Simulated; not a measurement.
# Changed inputs in constrained RPA: NaNiO2 (C2/m)

Aim: hold the target of a cRPA run on NaNiO2 (C2/m) and move one thing at a time.

Main program and level: unnamed code; constrained RPA on LDA, plane waves, PAW.

## Step 1: Set-up

Symmetry: C2/m, No. 12, monoclinic system. Conventional cell: a = 5.330 Å, b = 2.860 Å, c = 5.590 Å, α = 90.00°, β = 110.50°, γ = 90.00°. Nearest to Na lie 6 O at 2.29 to 2.34 Å. Nearest to Ni lie 6 O at 1.95 to 2.17 Å. O has 3 Ni at 1.95 to 2.17 Å and 3 Na at 2.29 to 2.34 Å nearest. Farther neighbours and most contacts between anions are not listed.

The cell and positions come from the Crystallography Open Database and are kept as given unless a step says otherwise. The program's search for lower electronic states was switched off, so nothing shows that the state found is the lowest. The default PAW set here is soft_2. Its files were made with PBE.

## Step 2: Base: Ni eg, bands v1 to c1, 8×8×4 mesh, medium accuracy

Constrained RPA screens the interaction with every transition except those inside the target bands, which a later many-body model would treat itself.

File input.yaml:

```yaml
crystal:
  lattice:
    - [-2.03244917, -0.01012377, -2.23968143]
    - [-0.01012377, -2.03244917, -2.23968143]
    - [-2.36130828, -2.36130828, 4.48291717]
  atoms:
    - { symbol: Na, position: [0.5, 0.5, 0.5] }
    - { symbol: Ni, position: [0.0, 0.0, 0.0] }
    - { symbol: O, position: [0.278, 0.278, 0.795] }
    - { symbol: O, position: [0.722, 0.722, 0.205] }
kpoints:
  mp_grid: { grid: [8, 8, 4] }
hamiltonian:
  xc: lda
scf:
  occupations: { method: gaussian, width: 0.08 }
  n_extra_bands: 19
  max_iter: 150
  lower_state_search: "off"
output:
  crpa:
    kmesh: [8, 8, 4]
    target_bands: [v1, c1]
    projections: [{ species: Ni, l: d, shell: 3, orbitals: [dz2, dx2-y2] }]
  local_orbitals:
    kmesh: [8, 8, 4]
    orbitals: [{ species: Ni, l: d, shell: 3, orbitals: [dz2, dx2-y2] }]
    window: { bands: [v1, c1] }
    seedname: lo
```

On the command line:

```
$ dft run input.yaml --threads 8 --pin off --max-ram 14745MiB --backend cpu --events-out ev --progress --plain --runs-dir out
```

Numbers of over 12 decimals in the logs are rounded to 6 here.

The log of the run:

```text
scf.n_extra_bands = 19 over 20 filled bands (N_el = 39.0): the run solves 39 bands
Engine: dft, aarch64-unknown-linux-gnu
Pseudopotentials: kind: paw
Pseudopotential: Na, paw, valence charge 9, recommended cutoff 420 eV (normal), Na.paw
Pseudopotential: Ni, paw, valence charge 18, recommended cutoff 420 eV (normal), Ni.paw
Pseudopotential: O, paw, valence charge 6, recommended cutoff 420 eV (normal), O.paw
Functional definition: SPW92
  exchange = slater_x
  correlation = pw_c
Crystal: 4 atoms, lattice volume = 39.908 Å³
Basis set: ecut = 420 eV, 775 PW (Γ)
Bands: 39, of which v1, the nominal top of the filled ones, is band 20 counted from 1 (19 counted from 0)
Symmetry: 4 space group operations
Space group: C2/m (ITA 12), of the structure as read, at distance tolerance 3.4e-5 Å
k-points: 78 of 256
Non-local potential: Na, projectors of the file, l = 0: 3, l = 1: 2, l = 2: 1
Non-local potential: Ni, projectors of the file, l = 0: 3, l = 1: 2, l = 2: 3, l = 3: 1
Non-local potential: O, projectors of the file, l = 0: 2, l = 1: 2, l = 2: 1
PAW form: soft (Blöchl's): semilocal exchange-correlation on the pseudo side does not see the compensation charge
PAW frozen core: Na, regenerated for the run's functional, and the local potential with it (the file was generated under x = pbe(κ = 0.804, μ = 0.219515), c = pbe(β = 0.066725))
PAW frozen core: Ni, regenerated for the run's functional, and the local potential with it (the file was generated under x = pbe(κ = 0.804, μ = 0.219515), c = pbe(β = 0.066725))
PAW frozen core: O, regenerated for the run's functional, and the local potential with it (the file was generated under x = pbe(κ = 0.804, μ = 0.219515), c = pbe(β = 0.066725))
PAW one-centre angular grid: Na, 110 points (default); XC on 64 Gauss nodes
PAW one-centre angular grid: Ni, 590 points (default); XC on 64 Gauss nodes
PAW one-centre angular grid: O, 110 points (default); XC on 64 Gauss nodes
Initial density: superposition of atomic densities (neutral atoms: chi_scale 0, normalization atom), corrected by the library's trained network
Initial wavefunctions: pseudopotential atomic-orbital guess
Functional: x = slater, c = lda
SCF iter   1: F=—  HF=-8349.913873 eV  |F-HF|=—  |Δ(HF+E_count)|=         —  Δρ=2.48e-2  dr2=1.44e-1  ethr=1.77e-3  ⟨swp⟩=5.4  Hψ=12691  notcnv=0  defer=572
preconditioner: auto → LDOS  [metal: Δε(μ)=0.014 eV  Ē_g=27.032 eV  σ=0.080 eV  W_gap=0.10  n_scr=16 (ndim 8)  ℏωp=31.7 eV  f_vac=0.059  D(μ)=5.28/eV (n_scr^D=80)  β→1.0]
SCF iter   2: F=—  HF=-8349.902709 eV  |F-HF|=—  |Δ(HF+E_count)|=   1.12e-2  Δρ=2.53e-2  dr2=1.11e-1  ethr=3.70e-4  ⟨swp⟩=2.0  Hψ=5361  notcnv=0  defer=972
[...]
SCF iter  10: F=-8349.866079 eV  HF=-8349.866079 eV  |F-HF|=1.49e-9  |Δ(HF+E_count)|=   2.22e-7  Δρ=2.27e-5  dr2=7.79e-8  ethr=2.56e-10  ⟨swp⟩=7.6  Hψ=13890  notcnv=0
SCF 1 converged in 10 iterations: F = -8349.866079 eV  dr2 = 7.79e-8
[...]
NSCF: frozen V_eff on 80 k-points
NSCF: frozen V_eff on 78 k-points
[...]
cRPA screening: q 1/256
cRPA screening: q 2/256
cRPA screening: q 4/256 (q-point 3)
cRPA screening: q 5/256
cRPA screening: q 9/256 (q-point 6)
cRPA screening: q 13/256 (q-point 7)
cRPA screening: q 17/256 (q-point 8)
cRPA screening: q 21/256 (q-point 9)
cRPA screening: q 25/256 (q-point 10)
cRPA screening: q 29/256 (q-point 11)
cRPA screening: q 33/256 (q-point 12)
[...]
cRPA screening: q 251/256 (q-point 119)
cRPA screening: q 253/256 (q-point 145)
cRPA screening: q 254/256 (q-point 146)
cRPA screening: q 256/256 (q-point 147)
SCF converged after 10 iterations
Free energy (F): -8349.866079 eV
Harris-Foulkes:  -8349.866079 eV  (|F-HF|=1.49e-9)
Internal energy: -8349.848374 eV  (E = F + TS)
E sigma→0 (E₀):  -8349.857227 eV
Entropy (-TS):   -0.017705 eV (-4.426 meV/atom)
Fermi energy:    9.439278 eV
--- Per-component energies (eV) ---
  E_band       = -594.397108
  E_kinetic    = 744.218524
  E_local      = -6201.004804  (includes V_loc(G=0)·N_el)
  E_nonlocal   = 853.930516
  E_hartree    = 2491.409258
  E_xc         = -266.308400
  E_vxc        = -343.725115  (∫ρ·V_xc dr)
  E_paw        = -2097.046335  (= ΣΔE_a)
  E_vpaw       = -630.627663  (= ΣTr[D̂ρ^β])
  E_aug_tail   = 0.005121  (compensation charges beyond the density's cutoff)
  E_ewald      = -3875.821107
  E_core_change = 0.768853  (= ΣΔE_core)
  E_smearing   = -0.017705  (= −TS)
  E_closure    = 0.000000  (closes the sum)
  Σ components = -8349.866079   (vs F -8349.866079, Δ=0.00e0)
--- Band table (eV; the first three rows and the last of 78) ---
  k-point 0: bands = [... 16 lower, 7.3833, 7.4767, 8.0762, 9.8121, 10.2533, 12.8102, 16.5901, 18.6891, ... 15 higher]
  k-point 1: bands = [... 16 lower, 7.3099, 7.4775, 8.1551, 9.8495, 10.2826, 13.5298, 16.2183, 18.5443, ... 15 higher]
  k-point 2: bands = [... 16 lower, 7.2892, 7.4782, 8.1857, 9.8826, 10.3111, 14.8869, 15.1219, 18.4631, ... 15 higher]
  k-point 77: bands = [... 16 lower, 7.4052, 7.8709, 8.1771, 9.4710, 10.1955, 17.5650, 18.1209, 19.0086, ... 15 higher]
--- cRPA (band scheme, projected local orbitals): target bands 20..21 (1-based), 2 Wannier function(s), 8×8×4 mesh, 42 bands' worth read of 47 solved, ecut_chi 136.0 eV, v(q+G=0) probe_charge, pair densities all_electron ---
  χ-basis size per q: N_G = 137..156
  window electrons = 1.0000, filled by tetrahedron_uncorrected; constrained ε̄⁻¹(q = 0, 0) head = 0.147069; min gauge Gram eig = 0.3871
  Kanamori averages over each shell's own Wannier functions (sites counted from 0, functions from 1):
    Site 1, 3D, 2 of 5 d orbitals (Wannier functions 1, 2; wannier90's mr 1, 4):
      screened: U = 2.0564 eV, U' = 1.2992 eV, J = 0.3134 eV
      screened, to within: U = 3.5e-3 eV, U' = 3.5e-3 eV, J = 4.3e-4 eV
      bare: V = 14.2913 eV, V' = 12.8082 eV, J = 0.6018 eV
  Hermiticity witness max|P − P†| over intra, direct and exchange elements: 1.24e-14 eV (screened), 1.40e-23 eV (bare)
  Reality witness max|Im| over intra, direct and exchange elements: 2.07e-21 eV (screened), 2.86e-19 eV (bare)
```

Elapsed: 5.4 min, on 8 threads of Arm Neoverse V2, shared host; peak memory 0.67 GiB; 39 min of CPU time.

Numbers from this step:

```yaml
u: 2.056 eV
u_prime_inter_orbital: 1.299 eV
j: 0.3134 eV
bare_v: 14.29 eV
bare_j: 0.6018 eV
stated_bound_on_u: 0.003444 eV
u_over_bare_v: 0.1439
electrons_in_the_window: 1.0000
head_of_the_constrained_inverse_dielectric_matrix: 0.1471
least_eigenvalue_of_the_projection_s_overlap: 0.3871
target_functions: 2
bands_in_the_sums: 42
r_m_s_miss_of_the_model_bands: 0.003647 eV
width_of_the_target_bands: 1.344 eV
weight_of_the_projected_orbitals_in_the_window: 0.5151
```

On the Ni eg shell, screening brings the on-site interaction from 14.3 eV down to U = 2.06 eV.

## Step 3: Changed: 6×6×2 mesh

input.yaml: that of step 2 with these lines changed.

```diff
@@ -21,9 +21,4 @@
   crpa:
-    kmesh: [8, 8, 4]
+    kmesh: [6, 6, 2]
     target_bands: [v1, c1]
     projections: [{ species: Ni, l: d, shell: 3, orbitals: [dz2, dx2-y2] }]
-  local_orbitals:
-    kmesh: [8, 8, 4]
-    orbitals: [{ species: Ni, l: d, shell: 3, orbitals: [dz2, dx2-y2] }]
-    window: { bands: [v1, c1] }
-    seedname: lo
```

The log of the run:

```text
[...]
Crystal: 4 atoms, lattice volume = 39.908 Å³
Basis set: ecut = 420 eV, 775 PW (Γ)
Bands: 39, of which v1, the nominal top of the filled ones, is band 20 counted from 1 (19 counted from 0)
Symmetry: 4 space group operations
[...]
k-points: 78 of 256
[...]
SCF iter   1: F=—  HF=-8349.913873 eV  |F-HF|=—  |Δ(HF+E_count)|=         —  Δρ=2.48e-2  dr2=1.44e-1  ethr=1.77e-3  ⟨swp⟩=5.4  Hψ=12691  notcnv=0  defer=572
[...]
SCF iter  10: F=-8349.866079 eV  HF=-8349.866079 eV  |F-HF|=1.49e-9  |Δ(HF+E_count)|=   2.22e-7  Δρ=2.27e-5  dr2=7.79e-8  ethr=2.56e-10  ⟨swp⟩=7.6  Hψ=13890  notcnv=0
SCF 1 converged in 10 iterations: F = -8349.866079 eV  dr2 = 7.79e-8
[...]
NSCF: frozen V_eff on 26 k-points
[...]
cRPA screening: q 1/72
cRPA screening: q 2/72
cRPA screening: q 3/72
cRPA screening: q 7/72 (q-point 4)
cRPA screening: q 11/72 (q-point 5)
[...]
SCF converged after 10 iterations
Free energy (F): -8349.866079 eV
[...]
Internal energy: -8349.848374 eV  (E = F + TS)
E sigma→0 (E₀):  -8349.857227 eV
Entropy (-TS):   -0.017705 eV (-4.426 meV/atom)
Fermi energy:    9.439278 eV
[...]
--- Band table (eV; the first three rows and the last of 78) ---
  k-point 0: bands = [... 16 lower, 7.3833, 7.4767, 8.0762, 9.8121, 10.2533, 12.8102, 16.5901, 18.6891, ... 15 higher]
  k-point 1: bands = [... 16 lower, 7.3099, 7.4775, 8.1551, 9.8495, 10.2826, 13.5298, 16.2183, 18.5443, ... 15 higher]
  k-point 2: bands = [... 16 lower, 7.2892, 7.4782, 8.1857, 9.8826, 10.3111, 14.8869, 15.1219, 18.4631, ... 15 higher]
  k-point 77: bands = [... 16 lower, 7.4052, 7.8709, 8.1771, 9.4710, 10.1955, 17.5650, 18.1209, 19.0086, ... 15 higher]
[...]
χ-basis size per q: N_G = 135..156
[...]
Site 1, 3D, 2 of 5 d orbitals (Wannier functions 1, 2; wannier90's mr 1, 4):
      screened: U = 2.0523 eV, U' = 1.2973 eV, J = 0.3120 eV
      screened, to within: U = 3.7e-3 eV, U' = 3.7e-3 eV, J = 4.3e-4 eV
      bare: V = 14.3147 eV, V' = 12.8329 eV, J = 0.6006 eV
[...]
```

Wall time 35 s (8 threads); peak memory 0.52 GiB; 4.1 min of CPU time.

This step gave:

- U: 2.052 eV
- U prime (inter-orbital): 1.297 eV
- J: 0.3120 eV
- bare V: 14.31 eV
- bare J: 0.6006 eV
- stated bound on U: 0.003636 eV
- U over bare V: 0.1434
- electrons in the window: 1.000
- head of the constrained inverse dielectric matrix: 0.1442
- least eigenvalue of the projection's overlap: 0.3871
- target functions: 2
- bands in the sums: 42
- width of the target bands: 1.344 eV
- weight of the projected orbitals in the window: 0.5151

On the Ni eg shell, screening brings the on-site interaction from 14.3 eV down to U = 2.05 eV.

## Step 4: Changed: 4×4×2 mesh

input.yaml: that of step 3 with these lines changed.

```diff
@@ -21,3 +21,3 @@
   crpa:
-    kmesh: [6, 6, 2]
+    kmesh: [4, 4, 2]
     target_bands: [v1, c1]
```

The log of the run:

```text
[...]
Crystal: 4 atoms, lattice volume = 39.908 Å³
Basis set: ecut = 420 eV, 775 PW (Γ)
Bands: 39, of which v1, the nominal top of the filled ones, is band 20 counted from 1 (19 counted from 0)
Symmetry: 4 space group operations
[...]
k-points: 78 of 256
[...]
k-point 77: bands = [... 16 lower, 7.4052, 7.8709, 8.1771, 9.4710, 10.1955, 17.5650, 18.1209, 19.0086, ... 15 higher]
[...]
χ-basis size per q: N_G = 138..156
[...]
Site 1, 3D, 2 of 5 d orbitals (Wannier functions 1, 2; wannier90's mr 1, 4):
      screened: U = 2.1135 eV, U' = 1.3560 eV, J = 0.3177 eV
      screened, to within: U = 4.0e-3 eV, U' = 4.0e-3 eV, J = 4.7e-4 eV
      bare: V = 14.4691 eV, V' = 12.9902 eV, J = 0.6052 eV
[...]
[key lines of the parts left out:]
SCF converged after 10 iterations
Free energy (F): -8349.866079 eV
Fermi energy:    9.439278 eV
```

Run time: 11 s. Hardware: 8 threads; peak memory 0.49 GiB.

This step gave:

```yaml
u: 2.113 eV
u_prime_inter_orbital: 1.356 eV
j: 0.3177 eV
bare_v: 14.47 eV
bare_j: 0.6052 eV
stated_bound_on_u: 0.003904 eV
u_over_bare_v: 0.1461
electrons_in_the_window: 1.000
head_of_the_constrained_inverse_dielectric_matrix: 0.1426
least_eigenvalue_of_the_projection_s_overlap: 0.3871
target_functions: 2
bands_in_the_sums: 42
width_of_the_target_bands: 1.344 eV
weight_of_the_projected_orbitals_in_the_window: 0.5151
```

On the Ni eg shell, screening brings the on-site interaction from 14.5 eV down to U = 2.11 eV.

## Step 5: Changed: smooth pair densities

input.yaml: that of step 4 with these lines changed.

```diff
@@ -21,4 +21,5 @@
   crpa:
-    kmesh: [4, 4, 2]
+    kmesh: [8, 8, 4]
     target_bands: [v1, c1]
     projections: [{ species: Ni, l: d, shell: 3, orbitals: [dz2, dx2-y2] }]
+    pair_densities: pseudo
```

The log of the run:

```text
[...]
Crystal: 4 atoms, lattice volume = 39.908 Å³
Basis set: ecut = 420 eV, 775 PW (Γ)
Bands: 39, of which v1, the nominal top of the filled ones, is band 20 counted from 1 (19 counted from 0)
Symmetry: 4 space group operations
[...]
k-points: 78 of 256
[...]
χ-basis size per q: N_G = 137..156
[...]
Site 1, 3D, 2 of 5 d orbitals (Wannier functions 1, 2; wannier90's mr 1, 4):
      screened: U = 2.0874 eV, U' = 1.2843 eV, J = 0.3329 eV
      screened, to within: U = 5.1e-3 eV, U' = 5.1e-3 eV, J = 3.2e-4 eV
      screened, sum over states alone: U = 2.4540 eV, U' = 1.4449 eV, J = 0.4685 eV
      bare: V = 14.2913 eV, V' = 12.8082 eV, J = 0.6018 eV
[...]
[key lines of the parts left out:]
SCF converged after 10 iterations
Free energy (F): -8349.866079 eV
Fermi energy:    9.439278 eV
```

It took 5.9 min on 8 threads; peak memory 0.62 GiB.

This step gave:

- U: 2.087 eV
- U prime (inter-orbital): 1.284 eV
- J: 0.3329 eV
- bare V: 14.29 eV
- bare J: 0.6018 eV
- stated bound on U: 0.005088 eV
- U over bare V: 0.1461
- electrons in the window: 1.0000
- head of the constrained inverse dielectric matrix: 0.1475
- least eigenvalue of the projection's overlap: 0.3871
- target functions: 2
- bands in the sums: 42
- width of the target bands: 1.344 eV
- weight of the projected orbitals in the window: 0.5151

On the Ni eg shell, screening brings the on-site interaction from 14.3 eV down to U = 2.09 eV.

## Step 6: Changed: accuracy low

input.yaml: that of step 5 with these lines changed.

```diff
@@ -24,2 +24,2 @@
     projections: [{ species: Ni, l: d, shell: 3, orbitals: [dz2, dx2-y2] }]
-    pair_densities: pseudo
+    accuracy: low
```

The log of the run:

```text
[...]
Crystal: 4 atoms, lattice volume = 39.908 Å³
Basis set: ecut = 420 eV, 775 PW (Γ)
Bands: 39, of which v1, the nominal top of the filled ones, is band 20 counted from 1 (19 counted from 0)
Symmetry: 4 space group operations
[...]
k-points: 78 of 256
[...]
k-point 77: bands = [... 16 lower, 7.4052, 7.8709, 8.1771, 9.4710, 10.1955, 17.5650, 18.1209, 19.0086, ... 15 higher]
[...]
χ-basis size per q: N_G = 137..156
[...]
Site 1, 3D, 2 of 5 d orbitals (Wannier functions 1, 2; wannier90's mr 1, 4):
      screened: U = 2.0623 eV, U' = 1.3057 eV, J = 0.3131 eV
      screened, to within: U = 5.1e-2 eV, U' = 5.1e-2 eV, J = 3.7e-3 eV
      bare: V = 14.2913 eV, V' = 12.8082 eV, J = 0.6018 eV
[...]
[key lines of the parts left out:]
SCF converged after 10 iterations
Free energy (F): -8349.866079 eV
Fermi energy:    9.439278 eV
```

Wall time 3.7 min (8 threads); peak memory 0.64 GiB.

Numbers from this step:

```yaml
u: 2.062 eV
u_prime_inter_orbital: 1.306 eV
j: 0.3131 eV
bare_v: 14.29 eV
bare_j: 0.6018 eV
stated_bound_on_u: 0.05083 eV
u_over_bare_v: 0.1443
electrons_in_the_window: 1.0000
head_of_the_constrained_inverse_dielectric_matrix: 0.1471
least_eigenvalue_of_the_projection_s_overlap: 0.3871
target_functions: 2
bands_in_the_sums: 42
width_of_the_target_bands: 1.344 eV
weight_of_the_projected_orbitals_in_the_window: 0.5151
```

On the Ni eg shell, screening brings the on-site interaction from 14.3 eV down to U = 2.06 eV.

## Step 7: Changed: a wide Fermi-Dirac smearing

input.yaml: that of step 6 with these lines changed.

```diff
@@ -15,3 +15,3 @@
 scf:
-  occupations: { method: gaussian, width: 0.08 }
+  occupations: { method: fermi_dirac, width: 1.0 }
   n_extra_bands: 19
@@ -24,2 +24 @@
     projections: [{ species: Ni, l: d, shell: 3, orbitals: [dz2, dx2-y2] }]
-    accuracy: low
```

The log of the run:

```text
scf.n_extra_bands = 19 over 20 filled bands (N_el = 39.0): the run solves 39 bands
Engine: dft, aarch64-unknown-linux-gnu
Pseudopotentials: kind: paw
Pseudopotential: Na, paw, valence charge 9, recommended cutoff 420 eV (normal), Na.paw
Pseudopotential: Ni, paw, valence charge 18, recommended cutoff 420 eV (normal), Ni.paw
Pseudopotential: O, paw, valence charge 6, recommended cutoff 420 eV (normal), O.paw
Functional definition: SPW92
[...]
k-point 2: bands = [... 16 lower, 7.3265, 7.4008, 7.9997, 9.8171, 10.4620, 14.9635, 15.1301, 18.4420, ... 15 higher]
  k-point 77: bands = [... 16 lower, 7.2640, 7.5354, 7.9060, 9.3354, 10.3479, 17.6374, 18.1828, 19.0294, ... 15 higher]
Error: cRPA refused: cRPA: band v10 at k-index 0 must be full below output.crpa.target_bands = [v1, c1] or empty above, but its occupation deviates by 1.21e-3 of a full band (tolerance 1e-3). Include the band in the window or, for the tail of a fermi_dirac temperature, lower scf.occupations.width or leave the width out
[key lines of the parts left out:]
SCF converged after 7 iterations
Free energy (F): -8353.410052 eV
Fermi energy:    9.651267 eV
```

Wall time 1.9 s (8 threads); peak memory 0.5 GiB.

The self-consistent loop converged; the step after it was not made. The program's words: cRPA refused: cRPA: band v10 at k-index 0 must be full below output.crpa.target_bands = [v1, c1] or empty above, but its occupation deviates by 1.21e-3 of a full band (tolerance 1e-3). Include the band in the window or, for the tail of a fermi_dirac temperature, lower scf.occupations.width or leave the width out

The fault put into this input: a wide Fermi-Dirac smearing.

## Step 8: Side by side

Times are wall times on 8 threads of Arm Neoverse V2, shared host, good to a factor of about two.

| run | bare V (eV) | U (eV) | J (eV) | bound on U (eV) | width (eV) | time |
| --- | --- | --- | --- | --- | --- | --- |
| target window | 14.29 | 2.056 | 0.313 | 0.0034 | 1.34 | 5.4 min |
| 6×6×2 mesh | 14.31 | 2.052 | 0.312 | 0.0036 | 1.34 | 35 s |
| 4×4×2 mesh | 14.47 | 2.113 | 0.318 | 0.0039 | 1.34 | 11 s |
| smooth pair densities | 14.29 | 2.087 | 0.333 | 0.0051 | 1.34 | 5.9 min |
| accuracy low | 14.29 | 2.062 | 0.313 | 0.0508 | 1.34 | 3.7 min |

## Step 9: Results

```yaml
target_window: U 2.06 eV, J 0.31 eV
6x6x2_mesh: U 2.05 eV, J 0.31 eV
4x4x2_mesh: U 2.11 eV, J 0.32 eV
smooth_pair_densities: U 2.09 eV, J 0.33 eV
accuracy_low: U 2.06 eV, J 0.31 eV
```

In words: 6×6×2 mesh moves U by −0.004 eV (within the solver's bounds, for the mean over orbitals) at 0.11 times the time. 4×4×2 mesh moves U by +0.06 eV at 0.034 times the time. Smooth pair densities moves U by +0.03 eV. Accuracy low moves U by +0.01 eV (within the solver's bounds, for the mean over orbitals). The printed bound covers the solver alone, not the mesh, and no denser mesh than the base was run. The parent state is non-magnetic and the interaction static (zero frequency); U depends on the window and the orbitals, so it belongs to this model alone.

[Paths, hosts, dates, memory and timing lines, banners, echoed tables and standing remarks are left out of the program output.]

[Logs are printed without paths, hosts, clocks, repeated set-up lines and the standing remarks that a program may print on its own settings, such as how far it seeks lower states.]

[Runs of the session that timed out or met a known fault of the program may be left out.]

[Hosts, paths, dates, database ids (printed as entryN), source tags and the programs' standing remarks are cut or masked in the printed files.]
